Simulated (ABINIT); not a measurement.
# InAs (F-43m): zone-centre phonons

Which modes does InAs (F-43m) have at the zone centre?

Method: DFT LDA, scalar-relativistic, plane waves, PseudoDojo norm-conserving pseudopotentials, in ABINIT 10.8.3.

Most raw output is cut from this account.

The database entry behind the starting cell differs from later determinations by our own check (about 0.4 % short), so it need not match the best structure at ambient conditions.

## (1) Set-up

The structure is cubic, space group F-43m (No. 216). Conventional cell: a = 6.036 Å, b = 6.036 Å, c = 6.036 Å, α = 90.00°, β = 90.00°, γ = 90.00°. Nearest to In lie 4 As at 2.61 Å. Nearest to As lie 4 In at 2.61 Å. Farther neighbours are not listed.

## (2) A probe with smearing

A first run with smearing and empty bands tells whether the crystal has a gap, which decides between fixed occupations and smearing later on.

Input file probe.abi:

```
# ground state
tolvrs 1.0d-08
prtden 1
prtwf 1

# basis, mesh and filling
ecut 34.0
ngkpt 6 6 6
nshiftk 1
shiftk 0.0 0.0 0.0
istwfk *1
occopt 7
tsmear 0.005
nband 21
nstep 100
diemac 9.0
prtebands 0
prtgsr 0

# cell and atoms
acell 8.065533518 8.065533518 8.065533518
rprim 
    -0.7071067812 0.0 0.7071067812
    0.0 0.7071067812 0.7071067812
    -0.7071067812 0.7071067812 0.0
ntypat 2
znucl 49 33
natom 2
typat 1 2
xred 
    0.0 0.0 0.0
    0.25 0.25 0.25
pp_dirpath "./pseudo"
pseudos "In.upf, As.upf"
```

On the command line:

```sh
> OMP_NUM_THREADS=1 mpirun -n 8 abinit probe.abi > probe.log
```

Elapsed: 7.3 s, on 8 MPI ranks of Arm Neoverse V2, shared host; 58 s of CPU time.

This step gave:

| Item | Value |
| --- | --- |
| volume per atom | 27.49 Å³ |
| pressure | -8.860 GPa |
| gap on the k-mesh | 0 eV |

No gap opens on this mesh, so smearing is kept; the printed pressure holds the stress of the finite basis too.

## (3) Relaxing the cell and atoms

The harmonic expansion needs vanishing forces, and a free crystal bears no stress, so cell and atoms are brought to rest. Stress is more sensitive to the basis than forces are: the last 3 Ha under the cutoff are smoothed with ecutsm, and the cutoff is raised above that of the later runs.

Input file relax.abi:

```
# relaxation
ionmov 2
optcell 2
dilatmx 1.08
ntime 40
tolmxf 1.0d-05
tolvrs 1.0d-14
prtwf 0
prtden 0
chksymtnons 0

# basis, mesh and filling
ecut 42.0
ecutsm 3.0
ngkpt 10 10 10
nshiftk 1
shiftk 0.0 0.0 0.0
istwfk *1
occopt 7
tsmear 0.01
nband 21
nstep 100
diemac 1000000.0
prtebands 0
prtgsr 0

# cell and atoms
acell 8.065533518 8.065533518 8.065533518
rprim 
    -0.7071067812 0.0 0.7071067812
    0.0 0.7071067812 0.7071067812
    -0.7071067812 0.7071067812 0.0
ntypat 2
znucl 49 33
natom 2
typat 1 2
xred 
    0.0 0.0 0.0
    0.25 0.25 0.25
pp_dirpath "./pseudo"
pseudos "In.upf, As.upf"
```

On the command line:

```sh
> OMP_NUM_THREADS=1 mpirun -n 8 abinit relax.abi > relax.log
```

It took 2 min on 8 MPI ranks; 16 min of CPU time.

Relaxation path:

```csv
step,energy less that of the first step (eV),largest force (eV/Å),volume (Å³)
1,0.0000,0.0000,54.98
2,-0.0001,0.0000,54.92
3,-0.0004,0.0000,54.63
4,-0.0004,0.0000,54.64
```

```csv
"conventional cell, symmetrised",before,after,change
a (Å),6.036,6.023,-0.2 %
b (Å),6.036,6.023,-0.2 %
c (Å),6.036,6.023,-0.2 %
volume (Å³/atom),27.49,27.32,-0.6 %
```

The relaxed structure:

```xyz
2
Lattice="-3.0117 0.0000 3.0117 0.0000 3.0117 3.0117 -3.0117 3.0117 0.0000" Properties=species:S:1:pos:R:3 pbc="T T T"
In    0.0000    0.0000    0.0000
As   -1.5059    1.5059    1.5059
```

Numbers from this step:

```yaml
volume_per_atom: 27.32 Å³
pressure: -2.37e-5 GPa
```

The volume changes by -0.6 % in this run and stands -0.6 % from the first cell.

## (4) Ground state

The response is built on these wavefunctions, so the potential is converged far more tightly than an energy would need. Smearing stays on, as the first look found no gap above 0.3 eV.

Input file gs.abi:

```
# ground state
tolvrs 1.0d-16
prtden 1
prtwf 1

# basis, mesh and filling
ecut 34.0
ngkpt 12 12 12
nshiftk 1
shiftk 0.0 0.0 0.0
istwfk *1
occopt 7
tsmear 0.01
nband 21
nstep 100
diemac 1000000.0
prtebands 0
prtgsr 0

# cell and atoms
acell 8.048827781 8.048827781 8.048827781
rprim 
    -0.7071067812 0.0 0.7071067812
    0.0 0.7071067812 0.7071067812
    -0.7071067812 0.7071067812 0.0
ntypat 2
znucl 49 33
natom 2
typat 1 2
xred 
    0.0 0.0 0.0
    0.25 0.25 0.25
pp_dirpath "./pseudo"
pseudos "In.upf, As.upf"
```

On the command line:

```sh
> OMP_NUM_THREADS=1 mpirun -n 8 abinit gs.abi > gs.log
```

Wall time 37 s (8 MPI ranks).

This step gave:

```
pressure : -8.590 GPa
```

The cell stands at -8.6 GPa: the relaxation ran with a smoothed and higher cutoff and on another k mesh. A stress of this size shows a cutoff too low for these files.

## (5) Zone-centre response

At q = 0 one unit cell holds all displacements. The response is solved for single atoms along the cell's directions, and symmetry skips those that follow from others. The crystal is treated as a metal, which screens a static field, so no field response is asked.

Input file dfpt_gamma.abi:

```

# common to the responses
getwfk_filepath "gso_WFK"
kptopt 2
nqpt 1
qpt 0.0 0.0 0.0
asr 0
chneut 0

# displacements
rfphon 1
rfatpol 1 2
rfdir 1 1 1
tolvrs 1.0d-10
prtwf 0

# basis, mesh and filling
ecut 34.0
ngkpt 12 12 12
nshiftk 1
shiftk 0.0 0.0 0.0
istwfk *1
occopt 7
tsmear 0.01
nband 21
nstep 100
diemac 1000000.0
prtebands 0
prtgsr 0

# cell and atoms
acell 8.048827781 8.048827781 8.048827781
rprim 
    -0.7071067812 0.0 0.7071067812
    0.0 0.7071067812 0.7071067812
    -0.7071067812 0.7071067812 0.0
ntypat 2
znucl 49 33
natom 2
typat 1 2
xred 
    0.0 0.0 0.0
    0.25 0.25 0.25
pp_dirpath "./pseudo"
pseudos "In.upf, As.upf"
```

On the command line:

```sh
> OMP_NUM_THREADS=1 mpirun -n 8 abinit dfpt_gamma.abi > dfpt_gamma.log
```

Elapsed: 6 min, on 8 MPI ranks; 48 min of CPU time.

This step gave:

```
largest acoustic frequency at the zone centre before the sum rule : 2.27 cm⁻¹
highest optical zone-centre mode (no LO-TO term)                  : 215.3 cm⁻¹
lowest optical zone-centre mode                                   : 215.3 cm⁻¹
```

The acoustic modes at Γ come out as far as 2.3 cm⁻¹ from zero, where they should vanish, a small numerical error.

## (6) Zone-centre analysis

anaddb reads the merged derivatives and imposes the acoustic sum rule.

Input file anaddb.abi:

```
ddb_filepath "gamma_DDB"
output_file "anaddb.abo"
outdata_prefix "anaddb"
asr 1
chneut 1
enunit 2
eivec 1
nph1l 1
qph1l 0.0 0.0 0.0 1.0
```

Input file mrgddb.in:

```
gamma_DDB
merged
2
dfpt_gammao_DDB
gso_DDB
```

On the command line:

```sh
> mrgddb < mrgddb.in > mrgddb.log
> OMP_NUM_THREADS=1 anaddb anaddb.abi > anaddb.log
```

The job ended after 0.49 s (1 thread).

Numbers from this step:

```
highest optical zone-centre mode (no LO-TO term) : 215.2 cm⁻¹
lowest optical zone-centre mode                  : 215.2 cm⁻¹
```

No LO-TO term; unit eigenvectors of the mass-weighted matrix, from anaddb's displacements. The modes at Γ (shares of kinetic energy by element, %):

```csv
mode,frequency (cm⁻¹),symmetry,In %,As %
1,0.0,acoustic,61,39
2,0.0,acoustic,61,39
3,0.0,acoustic,61,39
4,215.3,T2,39,61
5,215.3,T2,39,61
6,215.3,T2,39,61
```

Displacements in mode 4 (215.3 cm⁻¹), the largest set to 1:
```
In1  0.00  0.00  0.65
As2  0.00  0.00 -1.00
```

The rule moves no optical mode by more than 0.1 cm⁻¹.

## (7) Sum rules set otherwise (asr 0)

Without the rule the raw error of the acoustic modes shows.

Changes to anaddb.abi since step 6:

```diff
@@ -3,4 +3,4 @@
 outdata_prefix "anaddb"
-asr 1
-chneut 1
+asr 0
+chneut 0
 enunit 2
```

mrgddb.in is that of step 6.

Run time: 0.48 s. Hardware: 1 thread.

Read from the output:

```
highest optical zone-centre mode (no LO-TO term) : 215.3 cm⁻¹
lowest optical zone-centre mode                  : 215.3 cm⁻¹
```

Zone-centre frequencies as printed; negative means imaginary. Modes:

```csv
mode,frequency (cm⁻¹)
1,2.27
2,2.27
3,2.27
4,215.3
5,215.3
6,215.3
```

## (8) Results

- space group after relaxation: F-43m
- volume per atom: 27.3 Å³
- highest optical zone-centre mode (no LO-TO term): 215.2 cm⁻¹
- imaginary optical modes at the zone centre (no q mesh in this session): none

In words: At the LDA level the optical modes of InAs (F-43m) at the zone centre lie at 215 cm⁻¹. The base run prints -8.6 GPa, mostly the error of a finite basis; the relaxation, with a smoothed and higher cutoff, had brought the cell to rest. An error of this size shows a cutoff that is short for these files. These are harmonic frequencies at zero temperature: anharmonic shifts and linewidths and thermal expansion are left out. In a metal the frequencies hang on the k mesh and the smearing, most of all near Kohn anomalies. This level closes the gap of a semiconductor at Γ; on a mesh that holds Γ the partly filled states there soften the zone-centre modes by up to a few per cent.

[Host names and launcher messages were left out of these logs when they were recorded.]

[Logs are printed without paths, hosts, clocks, repeated set-up lines and the standing remarks that a program may print on its own settings, such as how far it seeks lower states.]

[Hosts, paths, dates, database ids (printed as entryN), source tags and the programs' standing remarks are cut or masked in the printed files.]
